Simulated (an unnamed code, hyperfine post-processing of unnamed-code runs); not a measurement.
# Muon sites in CaCl2, part 2 of 2

Wanted: stable muon positions in CaCl2, their energies and their couplings to electrons and nuclei. The muon is a hydrogen atom in the runs.

unnamed code; PBE.

So far. Step 3 (Start at (0.221, 0.364, 0.822), neutral cell): Nearest to the muon at the end: Cl 3.33 Å, Cl 3.33 Å, Ca 3.38 Å, Cl 3.42 Å, Cl 3.54 Å, Cl 3.55 Å. The cell keeps 1.00 μB; muon coupling A_iso 4599 MHz. Step 4 (Start at (0.167, 0.362, 0.553), cell charge +1): Nearest to the muon at the end: Cl 1.31 Å, Cl 2.36 Å, Ca 3.61 Å, Cl 4.14 Å, Cl 4.15 Å, Cl 4.32 Å. The second moment of the nuclear dipoles gives a zero-field width Δ of 0.161 μs⁻¹.

### 5. Start at (0.035, 0.374, 0.431), neutral cell

Level of this step: DFT, PBE, plane-wave PAW, PAW set soft_2, collinear spin, scalar-relativistic (unnamed code).

The electron is added to the relaxed positive state, to see whether it binds there.

The input, input.yaml:

```yaml
crystal:
  lattice:
    - [-7.624542, 0.0, 0.0]
    - [0.0, -10.282864, 0.0]
    - [0.0, 0.0, 11.577878]
  atoms:
    - { symbol: Ca, position: [0.3556196607, 0.125869306, 0.646600906] }
    - { symbol: Ca, position: [0.3555570819, 0.6232681207, 0.6465536604] }
    - { symbol: Ca, position: [0.8731431305, 0.1247775209, 0.8861733179] }
    - { symbol: Ca, position: [0.8730145419, 0.6240835706, 0.8863503048] }
    - { symbol: Ca, position: [0.5674288155, 0.3747606616, 0.3807434175] }
    - { symbol: Ca, position: [0.6353920027, 0.8747230774, 0.4072885944] }
    - { symbol: Ca, position: [0.3050305663, 0.3744793482, -0.0147616053] }
    - { symbol: Ca, position: [0.1230450896, 0.8744196485, 0.1334401608] }
    - { symbol: Cl, position: [0.2910172474, 0.374577106, 0.5455653415] }
    - { symbol: Cl, position: [0.4643891504, 0.8746025043, 0.6259908209] }
    - { symbol: Cl, position: [0.5999391656, 0.1359238121, 0.4684112821] }
    - { symbol: Cl, position: [0.6000596162, 0.6135459571, 0.4685194742] }
    - { symbol: Cl, position: [1.0001385982, 0.3744393067, 0.855743974] }
    - { symbol: Cl, position: [0.8463726456, 0.8744799924, 0.9706472234] }
    - { symbol: Cl, position: [0.1313408549, 0.1353413517, 0.0517741619] }
    - { symbol: Cl, position: [0.1310862773, 0.6134333151, 0.0519918184] }
    - { symbol: Cl, position: [0.51985315, 0.195344563, 0.8457285457] }
    - { symbol: Cl, position: [0.5197731174, 0.5536693345, 0.845694457] }
    - { symbol: Cl, position: [0.9456003112, 0.3740419665, 0.3338055783] }
    - { symbol: Cl, position: [0.9606906637, 0.8744844076, 0.333674872] }
    - { symbol: Cl, position: [0.5364258265, 0.3745523701, 0.1567981409] }
    - { symbol: Cl, position: [0.4455230036, 0.874459415, 0.2186478167] }
    - { symbol: Cl, position: [0.0258392302, 0.0699594803, 0.6884644738] }
    - { symbol: Cl, position: [0.0258576306, 0.6792113228, 0.6887766213] }
    - { symbol: H, position: [0.0345626221, 0.3740125409, 0.4308666415], spin: 0.8 }
magnetization:
  spin_polarized: true
kpoints:
  mp_grid: { grid: [2, 1, 1] }
scf:
  lower_state_search: "off"
  occupations: { method: fermi_dirac, width: 0.02 }
hamiltonian:
  xc: pbe
output:
  efg:
    contact_densities: true
    quadrupole_moments_barn: { Ca: -0.0408, Cl: -0.08112 }
  forces: true
# [... lines on directions and stored grids left out ...]
relax:
  f_tol: 0.03
  max_steps: 35
```

The run is started by

```sh
dft run input.yaml --threads 2 --pin off --max-ram 5120MiB --backend cpu --events-out ev --progress --plain --runs-dir out
```

Numbers of over 12 decimals in the logs are rounded to 6 here.

The log of the run:

```text
[...]
Crystal: 25 atoms, lattice volume = 907.730 Å³
Basis set: ecut = 420 eV, 17757 PW (Γ), exchange–correlation on 108×144×160 points (8 copies of the dense FFT grid, shifted against one another)
Bands: 122, of which v1, the nominal top of the filled ones, is band 97 counted from 1 (96 counted from 0)
Symmetry: 1 space group operations
[...]
k-points: 2
[...]
Starting moments: Σ|m| = 0.8 μB on 1 of 25 sites
[...]
SCF iter   1: F=—  HF=-31893.149681 eV  |F-HF|=—  |Δ(HF+E_count)|=         —  Δρ=2.87e-2 (↑2.87e-2 ↓2.84e-2)  dr2=6.16e1  dr2_m=2.11e-1  M=0.005 μB ∫|m|=0.229 μB  β_m=0.30  ethr=3.10e-3  ⟨swp⟩=13.5  Hψ=3198  notcnv=0  defer=4
[...]
spin=Collinear: Kerker preconditioning applied to the charge; magnetization (m = ρ↑ − ρ↓) channel mixes plain (no charge-response kernel on spin).
[...]
- { symbol: Ca, position: [0.873635, 0.622759, 0.892595] }
    - { symbol: Ca, position: [0.545343, 0.374522, 0.367098] }
    - { symbol: Ca, position: [0.630759, 0.874503, 0.410057] }
    - { symbol: Ca, position: [0.310625, 0.374514, -0.010692] }
    - { symbol: Ca, position: [0.123637, 0.874508, 0.136441] }
    - { symbol: Cl, position: [0.287166, 0.374426, 0.549004] }
    - { symbol: Cl, position: [0.462907, 0.874441, 0.627085] }
    - { symbol: Cl, position: [0.589768, 0.137012, 0.462873] }
    - { symbol: Cl, position: [0.590128, 0.611972, 0.462948] }
    - { symbol: Cl, position: [1.003731, 0.374503, 0.860913] }
    - { symbol: Cl, position: [0.843927, 0.874500, 0.976970] }
    - { symbol: Cl, position: [0.138097, 0.132636, 0.054861] }
    - { symbol: Cl, position: [0.137991, 0.616350, 0.054906] }
[...]
- { symbol: Cl, position: [0.575378, 0.374540, 0.140004] }
    - { symbol: Cl, position: [0.448004, 0.874405, 0.217989] }
    - { symbol: Cl, position: [0.024713, 0.068336, 0.694074] }
    - { symbol: Cl, position: [0.024811, 0.680692, 0.694115] }
    - { symbol: H, position: [0.034543, 0.374521, 0.420435] }
[key lines of the parts left out:]
SCF converged after 7 iterations
Magnetization: 0.0000 μB (96.5000 up, 96.5000 down)
Free energy (F): -31875.069905 eV
Fermi energy:    4.631946 eV
```

Run time: 2.5 min. Hardware: 2 threads of Arm Neoverse V2, shared host; peak memory 1.6 GiB.

Relaxation path:

| step | energy less that of the first step (eV) | largest force component (eV/Å) |
| --- | --- | --- |
| 1 | 0.0000 | 0.3025 |
| 2 | -0.0211 | 0.0811 |
| 3 | -0.0265 | 0.0962 |
| 4 | -0.0298 | 0.1917 |
| 5 | -0.0316 | 0.1340 |
| 6 | -0.0339 | 0.0890 |
| 7 | -0.0347 | 0.0484 |
| 8 | -0.0352 | 0.0149 |

The atoms that moved most (Å):

| atom | dx | dy | dz | length |
| --- | --- | --- | --- | --- |
| Cl21 | -0.297 | 0.000 | -0.194 | 0.355 |
| Ca5 | 0.168 | 0.002 | -0.158 | 0.231 |
| H25 | 0.000 | -0.005 | -0.121 | 0.121 |
| Cl19 | 0.050 | -0.006 | -0.098 | 0.110 |
| Cl11 | 0.078 | -0.011 | -0.064 | 0.101 |
| Cl12 | 0.076 | 0.016 | -0.065 | 0.101 |
| Ca3 | -0.004 | -0.015 | 0.074 | 0.076 |
| Cl14 | 0.019 | 0.000 | 0.073 | 0.076 |

The relaxed structure:

```xyz
25
Lattice="-7.6245 0.0000 0.0000 0.0000 -10.2829 0.0000 0.0000 0.0000 11.5779" Properties=species:S:1:pos:R:3 pbc="T T T"
Ca   -2.6917   -1.3243    7.4882
Ca   -2.6918   -6.3765    7.4874
Ca   -6.6611   -1.2982   10.3344
Ca   -6.6611   -6.4037   10.3344
Ca   -4.1580   -3.8512    4.2502
Ca   -4.8092   -8.9924    4.7476
Ca   -2.3684   -3.8511   -0.1238
Ca   -0.9427   -8.9924    1.5797
Cl   -2.1895   -3.8502    6.3563
Cl   -3.5295   -8.9918    7.2603
Cl   -4.4967   -1.4089    5.3591
Cl   -4.4995   -6.2928    5.3600
Cl   -7.6530   -3.8510    9.9675
Cl   -6.4346   -8.9924   11.3112
Cl   -1.0529   -1.3639    0.6352
Cl   -1.0521   -6.3378    0.6357
Cl   -3.9830   -1.9724    9.8056
Cl   -3.9830   -5.7299    9.8052
Cl   -7.1598   -3.8518    3.7671
Cl   -7.3042   -8.9928    3.8968
Cl   -4.3870   -3.8513    1.6210
Cl   -3.4158   -8.9914    2.5238
Cl   -0.1884   -0.7027    8.0359
Cl   -0.1892   -6.9995    8.0364
H    -0.2634   -3.8511    4.8677
```

Nearest to the muon at the end: Cl 1.32 Å, Cl 2.43 Å, Ca 3.78 Å, Cl 4.21 Å, Cl 4.21 Å, Ca 4.37 Å. The cell's moment is 0.00 μB: the start moment was lost and the run ended unpolarised, so it gives no muonium coupling; whether a polarised solution lies lower at this site wasn't tested.

### 6. The sites together

| start | cell charge | energy above the lowest of this charge (eV) | nearest atoms (Å) | A_iso (MHz) | Δ (μs⁻¹) |
| --- | --- | --- | --- | --- | --- |
| 1 | +1 | 0.25 | Cl 1.48, Cl 1.70 | - | 0.134 |
| 1 | 0 | 0.00 | Cl 3.33, Cl 3.33 | 4599 | - |
| 2 | +1 | 0.00 | Cl 1.31, Cl 2.36 | - | 0.161 |
| 2 | 0 | 0.90 | Cl 1.32, Cl 2.43 | - | - |

### 7. Summary of results

```json
{
  "lowest site found, positive muon": "Cl 1.31, Cl 2.36 Å; Δ 0.161 μs⁻¹",
  "lowest site found, muonium": "Cl 3.33, Cl 3.33 Å; A_iso 4599 MHz"
}
```

**Reading.** The positive muon binds to one Cl at 1.31 Å. The lowest neutral state keeps 103 % of free muonium's measured coupling (4463 MHz, which PBE overshoots by a few per cent), a compact atom in a cage. In zero field the polarisation of the positive muon would relax on a scale of 1/Δ = 6.2 μs. Free of nuclear spins, muonium would precess near 14 MHz per mT in a weak transverse field; couplings to neighbouring nuclei split and damp that line. Only a few starting points were tried, so a lower site may exist. The muon is held at rest: its zero-point motion, several tenths of an eV, can reorder sites and changes contact couplings. A charged cell sits in a uniform background, and the muon's images lie only 7.6 Å apart, which can shift site energies by tenths of an eV. Semilocal functionals tend to spread the electron of a neutral centre too far.

[Logs are printed without paths, hosts, clocks, repeated set-up lines and the standing remarks that a program may print on its own settings, such as how far it seeks lower states.]

[Hosts, paths, dates, database ids (printed as entryN), source tags and the programs' standing remarks are cut or masked in the printed files.]
